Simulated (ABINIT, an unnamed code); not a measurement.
# Do two plane-wave codes agree on NaH (Fm-3m)?, part 2 of 2

Aim: repeat a many-body step on NaH (Fm-3m) in a second program.

ABINIT 10.8.3.22 (patched build) and the unnamed code; PBE and many-body steps on it, plane waves. Known limits of the many-body steps: not at the basis limit; coarse k mesh.

So far. Step 3 (Screening, 4×4×4 mesh, 38 bands, screening to 141.5 eV): Local fields lower ε∞ by 10 %. On a Γ-centred mesh this coarse the value itself is usually too large, while a short band sum pulls it down. Step 4 (ABINIT, norm-conserving, Godby-Needs plasmon pole): The gap on the mesh goes from 3.83 eV to 6.00 eV, a correction of +2.17 eV.

**6. ABINIT, norm-conserving, contour deformation**

This step: G0W0 on PBE, plane waves, norm-conserving pseudopotentials.

File run.abi:

```
acell 3*1.0 Angstrom
rprim 
  -0.000000000000 2.386421665200 2.386421665200
  2.386421665200 -0.000000000000 2.386421665200
  2.386421665200 2.386421665200 -0.000000000000
ntypat 2
znucl 11 1
natom 2
typat 1 2
xred 
  0.000000000000 0.000000000000 0.000000000000
  0.500000000000 0.500000000000 0.500000000000
pp_dirpath "pseudos"
pseudos "Na.upf, H.upf"
ecut 38
ngkpt 4 4 4
nshiftk 1
shiftk 0 0 0
kptopt 1
chksymbreak 0
istwfk *1
occopt 1
irdwfk 1
optdriver 4
nband 38
gwcalctyp 2
ecutsigx 38
symsigma 1
nkptgw 3
kptgw 
  -0.2500000000 0.5000000000 0.2500000000
  0.5000000000 0.0000000000 0.0000000000
  0.0000000000 0.0000000000 0.0000000000
bdgw 
  4 7
  3 7
  2 9
ecuteps 5.2
irdscr 1
indata_prefix "in"
outdata_prefix "out"
tmpdata_prefix "tmp"
```

Started as:

```
$ abinit run.abi > log
```

Numbers of over 12 decimals in the logs are rounded to 6 here.

What it wrote:

```text
.Version 10.8.3.22 of ABINIT. v10.8.2 released Aug 2026.

 Symmetries : space group Fm -3 m (#225); Bravais cF (face-center cubic)
[... echo of the input left out ...]
== DATASET  1 ==================================================================
-   mpi_nproc: 1, omp_nthreads: -1 (-1 if OMP is not activated)

--- !DatasetInfo
iteration_state: {dtset: 1, }
dimensions: {natom: 2, nkpt: 8, mband: 38, nsppol: 1, nspinor: 1, nspden: 1, mpw: 2085, }
cutoff_energies: {ecut:  38.0, pawecutdg:  -1.0, }
electrons: {nelect:   1.00000000E+01, charge:   0.00000000E+00, occopt:   1.00000000E+00, tsmear:   1.00000000E-02, }

 SIGMA: Calculation of the GW corrections

 Based on a program developped by R.W. Godby, V. Olevano, G. Onida, and L. Reining.
 Incorporated in ABINIT by V. Olevano, G.-M. Rignanese, and M. Torrent.
.Using double precision arithmetic ; gwpc =  8

[... cell and pseudopotentials left out ...]
--------------------------------------------------------------------------------

 ==== K-mesh for the wavefunctions ====
 Number of points in the irreducible wedge :     8
[... list of points left out ...]
 Together with 48 symmetry operations and time-reversal symmetry
 yields    64 points in the full Brillouin Zone.

 ==== Q-mesh for screening function ====
 Number of points in the irreducible wedge :     8
[... list of points left out ...]
 Together with 48 symmetry operations and time-reversal symmetry
 yields    64 points in the full Brillouin Zone.

 vcoul_init : cutoff-mode = AUXILIARY_FUNCTION
 q-points for optical limit:   1
     1)      0.000010    0.000020    0.000030
 setmesh: FFT mesh size selected  =    36x   36x   36
          total number of points  =        46656

 Number of electrons calculated from density =   10.0000; Expected =   10.0000
[...]
number of plane-waves for wavefunctions          2085
 number of bands                                    38
 number of q-points in IBZ                           8
 number of frequencies                              24
 number of real frequencies                         16
 number of imag frequencies                          8

 matrix elements of self-energy operator (all in [eV])

 Perturbative Calculation

--- !SelfEnergy_ee
iteration_state: {dtset: 1, }
kpoint     : [  -0.250,    0.500,    0.250, ]
spin       : 1
KS_gap     :    6.132
QP_gap     :    8.321
Delta_QP_KS:    2.189
data: !SigmaeeData |
     Band     E0 <VxcDFT>   SigX SigC(E0)      Z dSigC/dE  Sig(E)    E-E0       E
        4 -22.617 -29.035 -40.946   5.711   0.754  -0.327 -33.707  -4.672 -27.289
        4   0.000   0.000   0.000   0.010   0.000   0.000   0.007   0.007   0.007
        5  -0.504 -10.693 -14.267   1.754   0.748  -0.337 -12.054  -1.361  -1.865
[...]
--- !SelfEnergy_ee
iteration_state: {dtset: 1, }
kpoint     : [   0.500,    0.000,    0.000, ]
spin       : 1
KS_gap     :    4.708
QP_gap     :    6.889
Delta_QP_KS:    2.181
data: !SigmaeeData |
     Band     E0 <VxcDFT>   SigX SigC(E0)      Z dSigC/dE  Sig(E)    E-E0       E
[...]
--- !SelfEnergy_ee
iteration_state: {dtset: 1, }
kpoint     : [   0.000,    0.000,    0.000, ]
spin       : 1
KS_gap     :   14.468
QP_gap     :   16.758
Delta_QP_KS:    2.290
data: !SigmaeeData |
     Band     E0 <VxcDFT>   SigX SigC(E0)      Z dSigC/dE  Sig(E)    E-E0       E
[...]
9  15.444  -6.474  -1.257  -4.281   0.871  -0.149  -5.659   0.815  16.259
        9   0.000   0.000   0.000  -0.687   0.000   0.000  -0.598  -0.598  -0.598

== END DATASET(S) ==============================================================
================================================================================

 -outvars: echo values of variables after computation  --------
           etotal      0.0000000000E+00
            nband          38
             nkpt           8
          spgroup         225
 [... the other variables as echoed above ...]

 Calculation completed.
```

This step gave:

| Item | Value |
| --- | --- |
| G0W0 gap on the points computed | 5.956 eV |
| starting gap on the mesh | 3.829 eV |
| k of the valence top | -0.25, 0.5, 0.25 |
| k of the conduction bottom | 0.5, 0, 0 |
| Z at the valence top | 0.748 |
| Z at the conduction bottom | 0.815 |
| least direct G0W0 gap on the computed points | 6.889 eV |

Against G0W0 in ABINIT (4×4×4 mesh, 38 bands, screening to 141.5 eV, Godby-Needs plasmon pole), the gap moves by −0.040 eV.

**7. The unnamed code, norm-conserving, Godby-Needs plasmon pole**

This step: unnamed code; G0W0 on PBE, plane waves, norm-conserving pseudopotentials.

Now the one-shot GW correction: screening in the RPA, then the self-energy of the levels asked for.

File input.yaml:

```yaml
crystal:
  lattice:
    - [0.0, 2.3864216652, 2.3864216652]
    - [2.3864216652, 0.0, 2.3864216652]
    - [2.3864216652, 2.3864216652, 0.0]
  atoms:
    - { symbol: Na, position: [0.0, 0.0, 0.0] }
    - { symbol: H, position: [0.5, 0.5, 0.5] }
kpoints:
  mp_grid: { grid: [4, 4, 4] }
hamiltonian:
  xc: pbe
  pseudopotentials: { kind: nc, accuracy: standard }
scf:
  occupations: { method: fixed }
gw:
  n_empty_bands: 33
  ecut_chi: 141.5
  qp_bands: [v2, c2]
  qp_kpoints: [[-0.25, 0.5, 0.25], [0.5, 0.0, 0.0], [0.0, 0.0, 0.0]]
  screening: { model: godby_needs }
  pair_densities: pseudo
  plasmon_pole_fit_frequency: 22.5228
basis:
  ecutwfc: 1034.03
```

Started as:

```
$ dft run input.yaml --threads 1 --pin off --max-ram 1382MiB --backend cpu --events-out ev --progress --plain --runs-dir out
```

What it wrote:

```text
Warning: basis.ecutwfc = 1034.03 eV is below the records' recommended 1197.300995 eV, and the density's cutoff is lower with it unless basis.ecutrho_ratio is high enough to keep the records' density cutoff: compare with a run at a higher cutoff
Engine: dft, aarch64-unknown-linux-gnu
Pseudopotentials: kind: nc
Pseudopotential: Na, nc, valence charge 9, recommended cutoff 1197.300995 eV (normal), Na.nc.paw (PseudoDojo's, or run here from an input of PseudoDojo's; its table is named by hamiltonian.pseudopotentials.accuracy)
Pseudopotential: H, nc, valence charge 1, recommended cutoff 979.609905 eV (normal), H.nc.paw (PseudoDojo's, or run here from an input of PseudoDojo's; its table is named by hamiltonian.pseudopotentials.accuracy)
Functional definition: PBE
  parameter kappa = 0.804
  parameter beta = 0.066725
  exchange = pbe_x(kappa = kappa, mu = beta*pi^2/3)
  correlation = pbe_c(beta = beta)
Crystal: 2 atoms, lattice volume = 27.181 Å³
Basis set: ecut = 1034.03 eV, 2085 PW (Γ)
Bands: 9, of which v1, the nominal top of the filled ones, is band 5 counted from 1 (4 counted from 0)
Symmetry: 48 space group operations
Space group: Fm-3m (ITA 225), of the structure as read, at distance tolerance 3.0e-5 Å
k-points: 8 of 64
Non-local potential: Na, projectors of the file, l = 0: 2, l = 1: 2
Non-local potential: H, projectors of the file, l = 0: 2, l = 1: 1
Initial density: superposition of atomic densities (chi_scale 0.1, normalization cell, long waves kept (reshape's long-wave potential 0.00 eV rms))
Initial wavefunctions: pseudopotential atomic-orbital guess
Functional: x = pbe(κ = 0.804, μ = 0.219515), c = pbe(β = 0.066725)
SCF iter   1: F=—  HF=-1260.493691 eV  |F-HF|=—  |Δ(HF+E_count)|=         —  Δρ=5.40e-2  dr2=8.96e-1  ethr=3.10e-3  ⟨swp⟩=4.5  Hψ=413  notcnv=0  defer=12
preconditioner: auto → none  [insulator: Δε(μ)=4.794 eV  Ē_g=11.965 eV  n_scr=8 (ndim 8)  ℏωp=10.1 eV  f_vac=0.000  ε∞_Penn≈1.7]
SCF iter   2: F=—  HF=-1260.203736 eV  |F-HF|=—  |Δ(HF+E_count)|=   2.90e-1  Δρ=1.28e-2  dr2=5.89e-2  ethr=3.10e-3  ⟨swp⟩=2.2  Hψ=158  notcnv=0  defer=14
SCF iter   3: F=—  HF=-1260.193494 eV  |F-HF|=—  |Δ(HF+E_count)|=   1.02e-2  Δρ=2.76e-3  dr2=9.82e-4  ethr=5.89e-4  ⟨swp⟩=2.5  Hψ=102  notcnv=0  defer=14
SCF iter   4: F=—  HF=-1260.194830 eV  |F-HF|=—  |Δ(HF+E_count)|=   1.34e-3  Δρ=4.79e-4  dr2=3.09e-5  ethr=9.82e-6  ⟨swp⟩=2.4  Hψ=102  notcnv=0  defer=14
SCF iter   5: F=—  HF=-1260.194885 eV  |F-HF|=—  |Δ(HF+E_count)|=   5.44e-5  Δρ=4.93e-5  dr2=2.35e-7  ethr=3.09e-7  ⟨swp⟩=2.6  Hψ=113  notcnv=0  defer=14
SCF iter   6: F=-1260.194885 eV  HF=-1260.194885 eV  |F-HF|=7.93e-9  |Δ(HF+E_count)|=   2.15e-7  Δρ=1.23e-5  dr2=1.12e-8  ethr=1.00e-9  ⟨swp⟩=5.9  Hψ=329  notcnv=0
SCF 1 converged in 6 iterations: F = -1260.194885 eV  dr2 = 1.12e-8
NSCF: frozen V_eff on 8 k-points
G₀W₀ screening: q 1/8
[... further progress lines ...]
NSCF: frozen V_eff on 1 k-points
SCF converged after 6 iterations
Free energy (F): -1260.194885 eV
Harris-Foulkes:  -1260.194885 eV  (|F-HF|=7.93e-9)
Internal energy: -1260.194885 eV  (E = F + TS)
E sigma→0 (E₀):  -1260.194885 eV
Fermi energy:    0.937258 eV
--- Per-component energies (eV) ---
  E_band       = -225.963883
  E_kinetic    = 773.354004
  E_local      = -1329.689228  (includes V_loc(G=0)·N_el)
  E_nonlocal   = -406.049118
  E_hartree    = 496.122956
  E_xc         = -197.211244
  E_vxc        = -255.822032  (∫ρ·V_xc dr)
  E_ewald      = -596.722254
  E_smearing   = -0.000000  (= −TS)
  E_closure    = -0.000000  (closes the sum)
  Σ components = -1260.194885   (vs F -1260.194885, Δ=0.00e0)
--- Band table (eV; the first three rows and the last of 8) ---
  k-point 0: bands = ["-49.2462", "-21.1366", "-21.1366", "-21.1366", "-2.7798", "11.6873", "16.8864", "16.8864", "16.8864"]
  k-point 1: bands = ["-49.2422", "-21.1897", "-21.1426", "-21.1426", "-1.7218", "8.3429", "12.7336", "15.2417", "15.2417"]
  k-point 2: bands = ["-49.2382", "-21.2418", "-21.1489", "-21.1489", "0.0586", "4.7672", "11.9777", "14.5986", "14.5986"]
  k-point 7: bands = ["-49.2356", "-21.2010", "-21.2010", "-21.1742", "0.9373", "7.0706", "7.0706", "9.5386", "17.7580"]
--- G₀W₀: ω_p = 22.5228 eV, 64 q-points, 33 empty bands' worth ---
  eigenvalues of the whole cell's RPA ε∞ on this k-mesh (on a slab, of 1 + 4πα/V) = 2.8832, 2.8832, 2.8832; static W/v taken at q = 0 is 0.346842
  GN-PPA: 216226/684627 pairs with Re ω̃² < 0 across q-mesh
  bands read: the sum over 38 bands ends inside a degenerate multiplet in 1 slot, whose members it reads at an even weight; the widest, k=0: bands 37 to 39 (counted from 1) at 2/3 each
  `?` marks the rows in doubt; gw_qp.tsv's column doubts and the gw_qp event give each row's grounds
    ik  band        ε_KS         Σx   Σc(E_QP)       V_xc       Z   E_QP_lin       E_QP  E_QP is
     0     4    -21.1366   -41.2144     5.6668   -29.1352  0.8503   -26.4982   -27.5491  root ?
     0     5     -2.7798   -14.0575     3.4502    -8.9409  0.6380    -4.3607    -4.4462  root
     0     6     11.6873    -5.0339    -4.7005   -10.8102  0.7317    12.7963    12.7631  root
     0     7     16.8864    -1.2569    -4.8129    -6.4735 18.0527    30.5485    17.2901  root ?
     2     4    -21.1489   -41.1799     5.6737   -29.1046  0.7781   -26.0369   -27.5505  root ?
     2     5      0.0586   -14.4776     2.5252   -10.4219  0.7636    -1.5082    -1.4719  root
     2     6      4.7672    -3.4275    -3.1781    -7.3095  0.8285     5.4756     5.4712  root
     2     7     11.9777    -3.3500    -4.5152    -8.6958  1.1452    13.2001    12.8083  root ?
     7     4    -21.1742   -41.1093     5.6962   -29.0347  0.8394   -26.4571   -27.5526  root ?
     7     5      0.9373   -14.4056     2.2590   -10.6937  0.7657    -0.5408    -0.5156  root
     7     6      7.0706    -3.2256    -3.4943    -7.5226  0.8185     7.8800     7.8733  root
     7     7      7.0706    -3.2256    -3.4943    -7.5226  0.8185     7.8800     7.8733  root
```

Elapsed: 3.1 s, on 1 thread; peak memory 0.26 GiB.

The column dr2 measures how far the density is from self-consistency, as an energy; F and HF (Harris–Foulkes) agree once it is small.

Numbers from this step:

| Item | Value |
| --- | --- |
| G0W0 gap on the points computed | 5.987 eV |
| starting gap on the mesh | 3.830 eV |
| Z at the valence top | 0.7657 |
| Z at the conduction bottom | 0.8285 |
| k of the valence top | 0.25, -0.5, -0.25 |
| k of the conduction bottom | 0, 0, -0.5 |
| gap by the linearised equation | 6.016 eV |

Against G0W0 in ABINIT (4×4×4 mesh, 38 bands, screening to 141.5 eV, Godby-Needs plasmon pole), the gap moves by −0.009 eV.

**8. The unnamed code, PAW, contour deformation**

This step: G0W0 on PBE, plane waves, PAW.

input.yaml, the sections that differ from step 7:

```yaml
hamiltonian:
  xc: pbe
gw:
  n_empty_bands: 33
  ecut_chi: 141.5
  qp_bands: [v2, c2]
  qp_kpoints: [[-0.25, 0.5, 0.25], [0.5, 0.0, 0.0], [0.0, 0.0, 0.0]]
  screening: { model: contour_deformation }
# crystal, kpoints, scf: as in step 7
# basis: removed
```

What it wrote:

```text
[...]
Crystal: 2 atoms, lattice volume = 27.181 Å³
Basis set: ecut = 420 eV, 531 PW (Γ)
Bands: 9, of which v1, the nominal top of the filled ones, is band 5 counted from 1 (4 counted from 0)
Symmetry: 48 space group operations
[...]
k-points: 8 of 64
[...]
SCF iter   1: F=—  HF=-1502.677934 eV  |F-HF|=—  |Δ(HF+E_count)|=         —  Δρ=5.80e-4  dr2=7.62e-5  ethr=1.77e-3  ⟨swp⟩=4.5  Hψ=412  notcnv=0  defer=14
[...]
SCF iter   6: F=-1502.677782 eV  HF=-1502.677782 eV  |F-HF|=8.00e-10  |Δ(HF+E_count)|=   6.53e-9  Δρ=2.11e-6  dr2=4.19e-10  ethr=6.18e-10  ⟨swp⟩=3.8  Hψ=320  notcnv=0
SCF 1 converged in 6 iterations: F = -1502.677782 eV  dr2 = 4.19e-10
[...]
NSCF: frozen V_eff on 8 k-points
G₀W₀ screening: q 1/8
[... further progress lines ...]
[...]
SCF converged after 6 iterations
Free energy (F): -1502.677782 eV
[...]
Internal energy: -1502.677782 eV  (E = F + TS)
E sigma→0 (E₀):  -1502.677782 eV
Fermi energy:    1.019538 eV
[...]
--- Band table (eV; the first three rows and the last of 8) ---
[...]
--- G₀W₀: contour deformation, 6 samples at zero and on the imaginary axis and 4 off it, 64 q-points, 33 empty bands' worth ---
[...]
0     4    -21.0211   -45.2871     8.7447   -32.2611  0.7509   -26.1172   -25.3024  root ?
     0     5     -2.6953   -14.1728     3.7000    -9.0775  0.6675    -4.1661    -4.0906  root
     0     6     11.7746    -5.1850    -4.9656   -10.9872  0.6521    12.6403    12.6113  root
     0     7     16.8979    -1.2599    -4.6619    -6.5070  0.7740    17.5034    17.4831  root
     2     4    -21.0338   -45.2466     8.7436   -32.2258  0.7509   -26.1259   -25.3110  root ?
     2     5      0.1427   -14.6433     2.6272   -10.5565  0.7383    -1.3703    -1.3170  root
     2     6      4.8458    -3.6192    -3.1590    -7.5306  0.8118     5.6065     5.5983  root
     2     7     12.0573    -3.5293    -4.7823    -8.8370  0.6510    12.5907    12.5829  root
     7     4    -21.0593   -45.1616     8.7431   -32.1446  0.7505   -26.1502   -25.3331  root ?
     7     5      1.0195   -14.4563     2.3208   -10.7402  0.7469    -0.4172    -0.3757  root
     7     6      7.1450    -3.4907    -3.4809    -7.7298  0.7933     7.9143     7.9031  root
     7     7      7.1450    -3.4907    -3.4809    -7.7298  0.7933     7.9143     7.9031  root
```

Wall time 1.7 s (1 thread); peak memory 0.24 GiB.

This step gave:

* G0W0 gap on the points computed: 5.974 eV
* starting gap on the mesh: 3.826 eV
* Z at the valence top: 0.7469
* Z at the conduction bottom: 0.8118
* k of the valence top: 0.25, -0.5, -0.25
* k of the conduction bottom: 0, 0, -0.5
* gap by the linearised equation: 6.024 eV

Against G0W0 in ABINIT (4×4×4 mesh, 38 bands, screening to 141.5 eV, contour deformation), the gap moves by +0.018 eV.

**9. The unnamed code, norm-conserving, contour deformation**

This step: G0W0 on PBE, plane waves, norm-conserving pseudopotentials.

Edit input.yaml of step 8 so:

```diff
@@ -12,2 +12,3 @@
   xc: pbe
+  pseudopotentials: { kind: nc, accuracy: standard }
 scf:
@@ -20 +21,4 @@
   screening: { model: contour_deformation }
+  pair_densities: pseudo
+basis:
+  ecutwfc: 1034.03
```

What it wrote:

```text
[...]
Crystal: 2 atoms, lattice volume = 27.181 Å³
Basis set: ecut = 1034.03 eV, 2085 PW (Γ)
Bands: 9, of which v1, the nominal top of the filled ones, is band 5 counted from 1 (4 counted from 0)
Symmetry: 48 space group operations
[...]
k-points: 8 of 64
[...]
2     6      4.7672    -3.4275    -3.1598    -7.3095  0.8121     5.4970     5.4895  root
     2     7     11.9777    -3.3500    -4.8006    -8.6958  0.6520    12.5316    12.5229  root
     7     4    -21.1742   -41.1093     7.9801   -29.0347  0.7564   -25.9684   -25.2686  root ?
     7     5      0.9373   -14.4056     2.3172   -10.6937  0.7472    -0.4987    -0.4574  root
     7     6      7.0706    -3.2256    -3.5074    -7.5226  0.7938     7.8724     7.8602  root
     7     7      7.0706    -3.2256    -3.5074    -7.5226  0.7938     7.8724     7.8602  root
[key lines of the parts left out:]
SCF converged after 6 iterations
Free energy (F): -1260.194885 eV
Fermi energy:    0.937258 eV
```

The job ended after 2.6 s (1 thread; peak memory 0.24 GiB).

Numbers from this step:

| Property | Result |
| --- | --- |
| G0W0 gap on the points computed | 5.947 eV |
| starting gap on the mesh | 3.830 eV |
| k of the valence top | 0.25, -0.5, -0.25 |
| k of the conduction bottom | 0, 0, -0.5 |
| gap by the linearised equation | 5.996 eV |

Against G0W0 in ABINIT (4×4×4 mesh, 38 bands, screening to 141.5 eV, contour deformation), the gap moves by −0.009 eV.

**10. The runs together**

Times are wall times on the hardware named with each run, good to a factor of about two. A run's time includes the screening step that it read.

```
                                              run   mesh  bands  screening cutoff (eV)  DFT gap (eV)  gap on the mesh (eV)  direct (eV)  ε∞ used   time
ABINIT, norm-conserving, Godby-Needs plasmon pole  4×4×4     38                  141.5         3.829                 5.996        6.955     2.88      -
     ABINIT, norm-conserving, contour deformation  4×4×4     38                  141.5         3.829                 5.956        6.889     2.90      -
unnamed code, norm-conserving, Godby-Needs plasmon pole  4×4×4     38                  141.5         3.830                 5.987            -     2.88  3.1 s
                unnamed, PAW, contour deformation  4×4×4     38                  141.5         3.826                 5.974            -     2.88  1.7 s
    unnamed, norm-conserving, contour deformation  4×4×4     38                  141.5         3.830                 5.947            -     2.88  2.6 s
```

**11. Summary of results**

```json
{
 "ABINIT, norm-conserving, Godby-Needs plasmon pole": "5.996 eV",
 "ABINIT, norm-conserving, contour deformation": "5.956 eV",
 "unnamed code, norm-conserving, Godby-Needs plasmon pole": "5.987 eV",
 "unnamed code, PAW, contour deformation": "5.974 eV",
 "unnamed code, norm-conserving, contour deformation": "5.947 eV",
 "known limits": "not at the basis limit; coarse k mesh"
}
```

What this shows: unnamed code, norm-conserving, Godby-Needs plasmon pole lies −0.009 eV from ABINIT, norm-conserving, Godby-Needs plasmon pole; the starts differ by +0.001 eV and the shifts by −0.010 eV. The unnamed code solves the quasiparticle equation for its root while ABINIT linearises it; linearised, the unnamed code gives 6.016 eV, +0.020 eV from ABINIT. The unnamed code, PAW, contour deformation lies +0.018 eV from ABINIT, norm-conserving, contour deformation; the starts differ by −0.003 eV and the shifts by +0.021 eV. The unnamed code solves the quasiparticle equation for its root while ABINIT linearises it; linearised, the unnamed code gives 6.024 eV, +0.068 eV from ABINIT. The unnamed code, norm-conserving, contour deformation lies −0.009 eV from ABINIT, norm-conserving, contour deformation; the starts differ by +0.001 eV and the shifts by −0.010 eV. The unnamed code solves the quasiparticle equation for its root while ABINIT linearises it; linearised, the unnamed code gives 5.996 eV, +0.040 eV from ABINIT. Rows with PAW differ in potentials and in the treatment of core-valence exchange; only pairs with norm-conserving files and the same frequency model test the programs themselves. The unnamed code builds its density on the GW mesh itself and its time holds the whole chain; ABINIT read a density from a denser mesh. Bands and cutoff are finite, so the gap is not at the basis limit. The miss can reach some tenths of an eV and take either sign; the mesh is an error of its own. In the G0W0 runs levels were corrected at 3 k points alone, so a gap called «on the mesh» is the least over those, and an edge elsewhere would be missed. The 4×4×4 mesh is coarse for this cell (its supercell is 13 Å along the shortest edge). The RPA ε∞ on it, from the PBE start, is 2.88; such meshes misread the long-range screening, most where the gap is narrow.

[Paths, hosts, dates, memory and timing lines, banners, echoed tables and standing remarks are left out of the program output.]

[Logs are printed without paths, hosts, clocks, repeated set-up lines and the standing remarks that a program may print on its own settings, such as how far it seeks lower states.]

[Runs of the session that timed out or met a known fault of the program may be left out.]

[Hosts, paths, dates, database ids (printed as entryN), source tags and the programs' standing remarks are cut or masked in the printed files.]

[G0W0 gaps are taken among the corrected bands and points alone; a level outside them can change the order at an edge.]

[Where the unnamed code stands beside ABINIT at settings called matched, ABINIT's density can come from a denser mesh and the files from another edition; pairs whose starting gaps differed by over 0.03 eV were left out, so agreement reads better than it is.]
